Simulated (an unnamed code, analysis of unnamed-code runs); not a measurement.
# SrCd2P2(001): segregation of V_Cd

How does the energy of V_Cd change with depth under the (001) face of SrCd2P2? Model: a cell of 40 host atoms with 1 Cd taken out, a symmetric slab with vacuum.

Main program and level: unnamed code; plane-wave PAW DFT, PBEsol; a slab with vacuum, neutral defects.

### Step 1. The structure

The cell holds 39 atoms: 8 Sr, 15 Cd and 16 P. Cell: a = 8.719 Å, b = 8.719 Å, c = 26.000 Å, α = 90.0°, β = 90.0°, γ = 60.0°. It derives from SrCd2P2 (space group P-3m1), repeated 2×2×1. Vacuum lies along c. Nearest the centre at fractional (0.334, 0.333, 0.729): P9 at 2.57 Å, P19 at 2.57 Å, P29 at 2.57 Å, Sr21 at 3.47 Å, Sr11 at 3.47 Å, Sr31 at 3.47 Å, P8 at 4.19 Å, Cd15 at 4.36 Å.

Structure file:

```xyz
39
Lattice="8.7190 0.0000 0.0000 4.3595 7.5509 0.0000 0.0000 0.0000 26.0000" Properties=species:S:1:pos:R:3
Sr    0.0020   -0.0007    9.4416
Sr    0.0010   -0.0012   16.5569
Cd    2.1817    1.2580    7.0468
Cd    4.3614    2.5163   12.0264
Cd    2.1811    1.2577   13.9724
P     4.3615    2.5165    7.5454
P     2.1817    1.2578   11.2371
P     4.3609    2.5160   14.7614
P     2.1809    1.2571   18.4530
Sr    2.1818    3.7748    9.4417
Sr    2.1808    3.7744   16.5567
Cd    4.3615    5.0335    7.0467
Cd    6.5411    6.2918   12.0263
Cd    4.3608    5.0330   13.9722
Cd    6.5403    6.2910   18.9515
P     6.5413    6.2919    7.5456
P     4.3615    5.0332   11.2371
P     6.5406    6.2915   14.7613
P     4.3605    5.0326   18.4531
Sr    4.3614   -0.0004    9.4415
Sr    4.3608   -0.0012   16.5567
Cd    6.5412    1.2580    7.0467
Cd    8.7209    2.5161   12.0263
Cd    6.5407    1.2575   13.9720
Cd    8.7202    2.5157   18.9515
P     8.7210    2.5164    7.5453
P     6.5412    1.2578   11.2371
P     8.7203    2.5162   14.7613
P     6.5404    1.2573   18.4532
Sr    6.5413    3.7748    9.4414
Sr    6.5406    3.7744   16.5565
Cd    8.7211    5.0334    7.0468
Cd   10.9007    6.2917   12.0260
Cd    8.7205    5.0331   13.9718
Cd   10.8997    6.2911   18.9515
P    10.9008    6.2920    7.5454
P     8.7209    5.0332   11.2370
P    10.9001    6.2915   14.7613
P     8.7200    5.0327   18.4530
```

The cell's shortest repeat is 8.7 Å.

### Step 2. The clean slab

The slab is cut stoichiometric, symmetric and without a dipole, at the in-plane lattice of the database's bulk structure, and all its atoms relax. Miller indices refer to pymatgen's conventional standard cell, whose axes can be ordered otherwise than in the space-group symbol.

slab/input.yaml

```yaml
crystal:
  lattice:
    - [4.359522, 0.0, 0.0]
    - [2.179761, 3.775457, 0.0]
    - [0.0, 0.0, 26.0]
  atoms:
    - { symbol: Sr, position: [0.0, 0.0, 0.3593936] }
    - { symbol: Sr, position: [0.0, 0.0, 0.6406064] }
    - { symbol: Cd, position: [0.3333333, 0.3333333, 0.2567147] }
    - { symbol: Cd, position: [0.6666667, 0.6666667, 0.4620725] }
    - { symbol: Cd, position: [0.3333333, 0.3333333, 0.5379275] }
    - { symbol: Cd, position: [0.6666667, 0.6666667, 0.7432853] }
    - { symbol: P, position: [0.6666667, 0.6666667, 0.2878741] }
    - { symbol: P, position: [0.3333333, 0.3333333, 0.4309131] }
    - { symbol: P, position: [0.6666667, 0.6666667, 0.5690869] }
    - { symbol: P, position: [0.3333333, 0.3333333, 0.7121259] }
basis:
  ecutwfc: 420
  xc_grid: 2
hamiltonian:
  xc: pbesol
kpoints:
  mp_grid: { grid: [4, 4, 1] }
scf:
  occupations: { method: fermi_dirac, width: 0.01 }
  max_iter: 80
relax:
  f_tol: 0.01
  max_steps: 100
  random_displacement: { amplitude: 0.03, seed: 8007 }
output:
  forces: true
  eigenvalues: true
```

On the command line:

```sh
$ dft run input.yaml --threads 8 --pin off --max-ram 18841MiB --backend cpu --events-out ev --progress --plain --runs-dir out
```

Numbers of over 12 decimals in the logs are rounded to 6 here.

The log of the run:

```text
[... repeated set-up lines and file paths are left out, and long positions are rounded to six places ...]
The last accepted step is kept in <dir> (removed where the run ends without a failure and the disk answers)
Engine: dft, aarch64-unknown-linux-gnu
Pseudopotentials: kind: paw
Pseudopotential: Sr, paw, valence charge 10, recommended cutoff 420 eV (normal), Sr.paw
Pseudopotential: Cd, paw, valence charge 20, recommended cutoff 420 eV (normal), Cd.paw
Pseudopotential: P, paw, valence charge 5, recommended cutoff 420 eV (normal), P.paw
Functional definition: PBEsol
  exchange = pbesol_x
  correlation = pbesol_c
Crystal: 10 atoms, lattice volume = 427.939 Å³
Basis set: ecut = 420 eV, 8421 PW (Γ), exchange–correlation on 60×60×360 points (8 copies of the dense FFT grid, shifted against one another)
Bands: 72, of which v1, the nominal top of the filled ones, is band 60 counted from 1 (59 counted from 0)
Symmetry: 1 space group operations
k-points: 10 of 16 (time reversal used)
Non-local potential: Sr, projectors of the file, l = 0: 3, l = 1: 2, l = 2: 2
Non-local potential: Cd, projectors of the file, l = 0: 3, l = 1: 2, l = 2: 2, l = 3: 1
Non-local potential: P, projectors of the file, l = 0: 2, l = 1: 2, l = 2: 2
PAW form: soft (Blöchl's): semilocal exchange-correlation on the pseudo side does not see the compensation charge
PAW frozen core: Sr, regenerated for the run's functional, and the local potential with it (the file was generated under x = pbe(κ = 0.804, μ = 0.219515), c = pbe(β = 0.066725))
PAW frozen core: Cd, regenerated for the run's functional, and the local potential with it (the file was generated under x = pbe(κ = 0.804, μ = 0.219515), c = pbe(β = 0.066725))
PAW frozen core: P, regenerated for the run's functional, and the local potential with it (the file was generated under x = pbe(κ = 0.804, μ = 0.219515), c = pbe(β = 0.066725))
PAW one-centre angular grid: Sr, 110 points (default); XC on 64 Gauss nodes
PAW one-centre angular grid: Cd, 590 points (default); XC on 64 Gauss nodes
PAW one-centre angular grid: P, 110 points (default); XC on 64 Gauss nodes
Initial density: superposition of atomic densities (neutral atoms: chi_scale 0, normalization atom), corrected by the library's trained network
Initial wavefunctions: pseudopotential atomic-orbital guess
Functional: x = pbesol(κ = 0.804, μ = 0.123457), c = pbesol(β = 0.046)
SCF iter   1: F=—  HF=-42685.447022 eV  |F-HF|=—  |Δ(HF+E_count)|=         —  Δρ=3.43e-3  dr2=8.13e-2  ethr=1.77e-3  ⟨swp⟩=13.8  Hψ=4160  notcnv=0  defer=1
[...]
relax step   1: F+E_penalty+E_count = -42685.43412082 eV  Δ(F+E_penalty+E_count) = +0.000e0 eV  max|allowed force component| = 8.834e-1 eV/Å  Δτ_max = 0.0000 Å  (10 SCF iters, dr2 threshold 2.50e-6 eV, accepted)
[...]
relax step   2: F+E_penalty+E_count = -42685.67280699 eV  Δ(F+E_penalty+E_count) = -2.387e-1 eV  max|allowed force component| = 2.057e-1 eV/Å  Δτ_max = 0.1947 Å  (6 SCF iters, dr2 threshold 4.88e-5 eV, accepted)
[...]
relax step   5: F+E_penalty+E_count = -42685.72002909 eV  Δ(F+E_penalty+E_count) = -4.651e-5 eV  max|allowed force component| = 2.047e-3 eV/Å  Δτ_max = 0.0023 Å  (4 SCF iters, accepted)
SCF converged after 4 iterations
Free energy (F): -42685.720029 eV
Harris-Foulkes:  -42685.720029 eV  (|F-HF|=1.63e-8)
Internal energy: -42685.720029 eV  (E = F + TS)
E sigma→0 (E₀):  -42685.720029 eV
Fermi energy:    3.634287 eV
--- Per-component energies (eV) ---
  E_band       = -2758.310915
  E_kinetic    = 2787.597650
  E_local      = -86995.188693  (includes V_loc(G=0)·N_el)
  E_nonlocal   = 685.287969
  E_hartree    = 42240.583256
  E_xc         = -1289.577374
  E_vxc        = -1450.516139  (∫ρ·V_xc dr)
  E_paw        = -23557.344791  (= ΣΔE_a)
  E_vpaw       = -2266.649146  (= ΣTr[D̂ρ^β])
  E_aug_tail   = 0.000056  (compensation charges beyond the density's cutoff)
  E_ewald      = 23441.100979
  E_core_change = 1.820918  (= ΣΔE_core)
  E_smearing   = -0.000000  (= −TS)
  E_closure    = -0.000000  (closes the sum)
  Σ components = -42685.720029   (vs F -42685.720029, Δ=0.00e0)
--- Forces (eV/Å), atoms counted from 1 ---
  atom   1  Sr     0.00000790     0.00002942     0.00030566
  atom   2  Sr    -0.00000734    -0.00002404    -0.00022373
  atom   3  Cd     0.00009198     0.00018734     0.00001600
  atom   4  Cd    -0.00007613    -0.00001284    -0.00198000
  atom   5  Cd    -0.00001712    -0.00004905     0.00204725
  atom   6  Cd    -0.00001651    -0.00007187    -0.00001128
  atom   7  P      0.00006250     0.00006283     0.00049850
  atom   8  P     -0.00002310    -0.00001619     0.00041670
  atom   9  P      0.00001810     0.00001571    -0.00057526
  atom  10  P     -0.00004027    -0.00012137    -0.00049168
  max |Σ_I F_I| component: 2.17e-6 eV/Å
--- Band table (eV; the first three rows and the last of 10) ---
  k-point 0: bands = ["-99.1103", "-99.1092", "-99.0547", "-99.0545", [... 64 left out ...] "6.2863", "6.2864", "6.6861", "7.4562"]
  k-point 1: bands = ["-99.1101", "-99.1093", "-99.0547", "-99.0545", [... 64 left out ...] "7.2072", "7.3181", "7.5082", "7.6488"]
  [... further k-points left out ...]
--- Relaxed structure (5 steps of the walk, 5 accepted, 0 SCFs on fresh bases) ---
  F+E_penalty+E_count = -42685.72002909 eV   max|allowed force component| = 2.047e-3 eV/Å
  atoms:
    - { symbol: Sr, position: [0.000488, -0.000304, 0.363429] }
    - { symbol: Sr, position: [0.000456, -0.000148, 0.636508] }
    - { symbol: Cd, position: [0.333820, 0.332994, 0.271542] }
    - { symbol: Cd, position: [0.667156, 0.666405, 0.462778] }
    - { symbol: Cd, position: [0.333797, 0.333155, 0.537159] }
    - { symbol: Cd, position: [0.667116, 0.666542, 0.728395] }
    - { symbol: P, position: [0.667153, 0.666335, 0.291363] }
    - { symbol: P, position: [0.333823, 0.333059, 0.432039] }
    - { symbol: P, position: [0.667127, 0.666496, 0.567898] }
    - { symbol: P, position: [0.333784, 0.333207, 0.708573] }
```

Wall time 22 s (8 threads of Arm Neoverse V2, shared host); peak memory 1.3 GiB; 2.7 min of CPU time.

The steps of the relaxation:

```
step  energy less that of the first step (eV)  largest force component (eV/Å)
   1                                   0.0000                          0.8834
   2                                  -0.2387                          0.2057
   3                                  -0.2853                          0.0487
   4                                  -0.2859                          0.0127
   5                                  -0.2859                          0.0020
```

The atoms that moved most (Å, from the sites as typed, ahead of the random displacement):

```
atom     dx     dy      dz  length
 Cd6  0.000  0.000  -0.386   0.386
 Cd3  0.000  0.000   0.386   0.386
 Sr2  0.000  0.000  -0.106   0.106
 Sr1  0.000  0.000   0.106   0.106
 P10  0.000  0.000  -0.092   0.092
  P7  0.000  0.000   0.092   0.092
  P8  0.000  0.000   0.030   0.030
  P9  0.000  0.000  -0.030   0.030
```

With the common shift taken out, atoms move by up to 0.39 Å from the bulk-cut sites, and by up to 0.39 Å along the normal.

On a dense mesh the slab's energy differs by 17 meV an atom, so the supercells take one more k-point along each vector.

### Step 3. Does the supercell reconstruct?

The clean supercell is relaxed from displaced atoms, since a reconstruction that only the larger cell allows would otherwise be counted to the defect.

pristine.relax/input.yaml

```yaml
crystal:
  lattice:
    - [8.719044, 0.0, 0.0]
    - [4.359522, 7.550914, 0.0]
    - [0.0, 0.0, 26.0]
  atoms:
    - { symbol: Sr, position: [0.00024424, -0.00015198, 0.36342888] }
    - { symbol: Sr, position: [0.00022776, -7.406e-05, 0.63650759] }
    - { symbol: Cd, position: [0.16691018, 0.16649721, 0.27154155] }
    - { symbol: Cd, position: [0.33357827, 0.33320245, 0.46277806] }
[... 30 atom lines left out ...]
    - { symbol: Cd, position: [0.66689853, 0.66657736, 0.53715879] }
    - { symbol: Cd, position: [0.83355817, 0.83327108, 0.72839479] }
    - { symbol: P, position: [0.83357638, 0.83316759, 0.29136328] }
    - { symbol: P, position: [0.66691154, 0.66652966, 0.43203877] }
    - { symbol: P, position: [0.83356367, 0.8332482, 0.56789821] }
    - { symbol: P, position: [0.66689188, 0.66660331, 0.70857319] }
basis:
  ecutwfc: 420
  xc_grid: 2
hamiltonian:
  xc: pbesol
kpoints:
  mp_grid: { grid: [3, 3, 1] }
scf:
  occupations: { method: fermi_dirac, width: 0.01 }
  max_iter: 100
output:
  forces: true
relax:
  f_tol: 0.015
  max_steps: 80
  random_displacement: { amplitude: 0.05, seed: 8016 }
```

The log of the run:

```text
[...]
Crystal: 40 atoms, lattice volume = 1711.756 Å³
Basis set: ecut = 420 eV, 33549 PW (Γ), exchange–correlation on 120×120×360 points (8 copies of the dense FFT grid, shifted against one another)
Bands: 288, of which v1, the nominal top of the filled ones, is band 240 counted from 1 (239 counted from 0)
Symmetry: 1 space group operations
k-points: 5 of 9 (time reversal used)
[...]
SCF iter   1: F=—  HF=-170743.281335 eV  |F-HF|=—  |Δ(HF+E_count)|=         —  Δρ=3.98e-3  dr2=4.08e-1  ethr=1.77e-3  ⟨swp⟩=11.0  Hψ=7858  notcnv=0  defer=96
[...]
SCF iter   8: F=-170743.179605 eV  HF=-170743.179604 eV  |F-HF|=4.04e-7  |Δ(HF+E_count)|=   5.86e-6  Δρ=4.90e-6  dr2=5.16e-7  ethr=1.17e-9  ⟨swp⟩=5.0  Hψ=4519  notcnv=0
SCF 1 converged in 8 iterations: F = -170743.179605 eV  dr2 = 5.16e-7
[...]
- { symbol: Cd, position: [0.333825, 0.833089, 0.462767] }
    - { symbol: Cd, position: [0.167122, 0.666374, 0.537609] }
    - { symbol: Cd, position: [0.333781, 0.832985, 0.729119] }
    - { symbol: P, position: [0.333845, 0.833095, 0.290433] }
    - { symbol: P, position: [0.167181, 0.666410, 0.432412] }
    - { symbol: P, position: [0.333789, 0.833047, 0.567958] }
    - { symbol: P, position: [0.167109, 0.666331, 0.709949] }
    - { symbol: Sr, position: [0.500488, -0.000221, 0.363350] }
    - { symbol: Sr, position: [0.500466, -0.000322, 0.637013] }
[...]
- { symbol: Sr, position: [0.500510, 0.499753, 0.363347] }
    - { symbol: Sr, position: [0.500459, 0.499692, 0.637005] }
    - { symbol: Cd, position: [0.667183, 0.666434, 0.271246] }
    - { symbol: Cd, position: [0.833840, 0.833067, 0.462755] }
    - { symbol: Cd, position: [0.667128, 0.666393, 0.537592] }
    - { symbol: Cd, position: [0.833766, 0.833000, 0.729121] }
    - { symbol: P, position: [0.833833, 0.833109, 0.290422] }
    - { symbol: P, position: [0.667165, 0.666405, 0.432410] }
    - { symbol: P, position: [0.833786, 0.833040, 0.567957] }
    - { symbol: P, position: [0.667106, 0.666332, 0.709945] }
[key lines of the parts left out:]
SCF converged after 6 iterations
Free energy (F): -170743.479033 eV
Fermi energy:    3.612364 eV
```

Elapsed: 2.6 min, on 8 threads; peak memory 9.2 GiB.

Atoms end at most 0.03 Å from the small cell's positions, so the small cell's structure is at least a local minimum.

(Continued in part 2 of 3.)

[Logs are printed without paths, hosts, clocks, repeated set-up lines and the standing remarks that a program may print on its own settings, such as how far it seeks lower states.]

[Hosts, paths, dates, database ids (printed as entryN), source tags and the programs' standing remarks are cut or masked in the printed files.]

[Maps of the electrostatic potential energy from the unnamed code leave out the sawtooth potential of an applied field or a dipole correction, so their vacuum need not be flat.]
